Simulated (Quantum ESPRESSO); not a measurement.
# Density vectors, real-space grid and wave-function memory for a plane-wave calculation of MnH₂O₂

Manganese hydroxide, MnH₂O₂, is a layered crystal whose manganese ions carry magnetic moments, so its states are computed in two spin channels. The cell used here holds two formula units, ten atoms in all. Before such a run is started, it is useful to know how many Fourier components the density has, how many grid points the fast Fourier transforms must handle, and whether the wave functions will strain the memory. All three follow from the cell and the cutoffs. The first attempt at the density count below contains an error, which a later check exposes and which is then corrected.

| quantity | symbol | value | unit | origin |
| --- | --- | --- | --- | --- |
| volume of the cell | V | 81.96 | Å³ | from the cell |
| length of cell vector 1 | ∣a_1∣ | 3.25 | Å | from the cell |
| length of cell vector 2 | ∣a_2∣ | 3.25 | Å | from the cell |
| length of cell vector 3 | ∣a_3∣ | 8.96 | Å | from the cell |
| cutoff of the wave functions | E_c | 544.2 | eV | setting of the run |
| cutoff of the density | E_ρ | 3810 | eV | setting of the run |
| potentials | set | GBRV 1.5 LDA | – | setting of the run |
| states at each k-point | N_b | 41 | – | computed [1] |
| irreducible k-points | N_k | 20 | – | computed [1] |
| spin channels | N_s | 2 | – | setting of the run |
| hardware | host | Arm Neoverse V2, 4 processes in 4 pools of k-points | – | computed [1] |

[1] Computed: Quantum ESPRESSO 7.5, DFT, LDA, plane waves with GBRV 1.5 LDA potentials, no spin-orbit coupling.

Constants: ħ^2/2m_0 = 3.81 eV Å².

The starting structure came from the Crystallography Open Database.

## Counting vectors in a sphere

A function with the period of the crystal is a sum of waves exp(iG·r). Periodicity along each cell vector aᵢ requires

G·aᵢ = 2πmᵢ, with mᵢ an integer.

The allowed G therefore form a lattice, G = m₁b₁ + m₂b₂ + m₃b₃, with bᵢ·aⱼ = 2π for i = j and zero otherwise. Taking determinants of these nine relations gives (volume spanned by the b) × V = (2π)³, so each vector owns a volume (2π)³/V of reciprocal space.

A cutoff E keeps the vectors with

ħ²G²/2m₀ ≤ E,

which fill a sphere of radius G_max = [E/(ħ²/2m₀)]^(1/2). The one approximation is to replace the sum over lattice points by an integral:

N = V/(2π)³ × ∫₀^G_max 4πG² dG = V/(2π)³ × 4πG_max³/3 = VG_max³/6π²

The plane-wave set ends at 544.2 eV. With this energy, the number of vectors for the density is

N_G = 81.96 Å³ × (544.2 eV / 3.81 eV Å²)^(3/2) / (6π²) = 2363

## The real-space grid

The grid must carry the density up to its cutoff E_ρ, which is set at 3810 eV:

G_ρ = (3810 eV / 3.81 eV Å²)^(1/2) = 31.623 Å⁻¹

Since |G·aᵢ| cannot exceed G_ρ|aᵢ|, the indices obey |mᵢ| ≤ G_ρ|aᵢ|/2π. The bounds are

m₁ = m₂ = 31.623 Å⁻¹ × 3.25 Å / 2π = 16.36

m₃ = 31.623 Å⁻¹ × 8.96 Å / 2π = 45.10

Rounded down, these are 16, 16 and 45. Indices from −m to +m need 2m + 1 points, hence 33, 33 and 91. Fast Fourier transforms work best on lengths that are products of small primes, so each length is raised to the next number with no prime factor above 5:

n₁ × n₂ × n₃ = 36 × 36 × 96

## A check on the filling

The density sphere should occupy a sizeable share of this grid. For a large sphere, before any rounding up, the grid has about (2m₁)(2m₂)(2m₃) = G_ρ³|a₁||a₂||a₃|/π³ points. Dividing the sphere count by this gives

f ≈ (π/6) × V/(|a₁||a₂||a₃|)

For an orthogonal cell this is π/6, roughly one half. The 120° angle of the hexagonal cell lowers it to about 0.45, and rounding up the grid lowers it further. Yet 2363 vectors would fill only about 2 per cent of the points, which rounding cannot explain.

The grid was built with E_ρ, but the vectors were counted with E_c, the cutoff of the wave functions. The density reaches further in reciprocal space. It contains products of a wave function and its conjugate,

exp[i(k+G)·r] × exp[−i(k+G′)·r] = exp[i(G−G′)·r],

and the difference G − G′ can be twice as long as the radius of the wave-function sphere. Energy goes as the square of length, so the products alone need E_ρ = 4E_c. Ultrasoft potentials, used here, add augmentation charges near the nuclei that vary more sharply and call for a larger ratio. In this run it is

E_ρ/E_c = 3810 eV / 544.2 eV = 7.00

The corrected count uses the density radius:

N_G = 81.96 Å³ × (31.623 Å⁻¹)³ / (6π²) = 2.592×10⁶ / (6π²) = 43770

The filling is now

f = 43770 / (36 × 36 × 96) = 0.352,

below the limit of 0.45, as the rounding up requires.

## Memory of the wave functions

The wave functions do belong to the smaller sphere. Their condition is ħ²|k+G|²/2m₀ ≤ E_c, which shifts the centre of the sphere but not its volume. As N goes as E^(3/2),

N_pw = 43770 / 7.00^(3/2) = 2360

to three figures. The first attempt had thus counted the plane waves of a wave function.

Each coefficient is a complex number in double precision and takes 16 bytes. One k-point in one spin channel needs

16 bytes × 2360 × 41 = 1.548×10⁶ bytes,

and all 20 k-points in both channels need

M_ψ = 16 × 2360 × 41 × 20 × 2 / 2²⁰ = 59.1 MiB

## Against the program's own figures

| quantity | model | reference value | unit | model less reference |
| --- | --- | --- | --- | --- |
| vectors of the density, against the program's count | 43770 | 43807 (a) | – | −37 (−0.1 %) |
| grid along vector 1, against the grid used | 36 | 36 (a) | – | 0 |
| grid along vector 2, against the grid used | 36 | 36 (a) | – | 0 |
| grid along vector 3, against the grid used | 96 | 96 (a) | – | 0 |
| wave functions, beside the peak memory of the run | 59.1 | 520 (a) | MiB | −461 (factor 0.11) |

(a) Full calculation, as in [1].

The reference is the plane-wave run itself, made with the same cell and cutoffs. The vector counts agree within the scatter expected when lattice points in a sphere are replaced by its volume. That scatter matters more for small cells and low cutoffs.

The grid agrees exactly, but along the long axis the margin is thin. The bound of 45.10 lies just above an integer, and a density cutoff lower by about half a per cent would give 89 points, raised to 90 instead of 96. These agreements confirm the counting; they do not show that the cutoffs are high enough for accurate energies.

The memory figures describe different things. The 520 MiB is the peak of the run, which also includes grids, augmentation tables, the mixing history and work arrays, and wave functions may be kept on disk. The estimate is therefore not a prediction of the peak. A single complex array on the grid takes only about 2 MiB, so no one such array accounts for the difference; many arrays together, and the program's own overhead, must do so. Dividing the k-points among four pools, with one process in each, spreads the wave functions but leaves every process with its own full grids.

For this crystal, then, storing the wave functions is not what sets the memory requirement. Raising E_ρ alone adds grid work, whereas raising E_c enlarges every matrix operation and increases M_ψ as E_c^(3/2).

## The next calculation

The next improvement is an inventory of all arrays held by each process at the peak. It would raise the memory estimate towards the peak of the run, even if some wave functions turned out to be on disk. Listing the vectors one by one instead of using the sphere's volume would raise N_G by 37 and leave the grid unchanged.

Cost of the run (Quantum ESPRESSO's pw.x, SCF, LDA, spin-polarised, MnH2O2, 10 atoms, k-mesh 8×8×2, cutoff 544.2 eV): 16 s of wall time on 4 MPI ranks of Arm Neoverse V2, shared host.
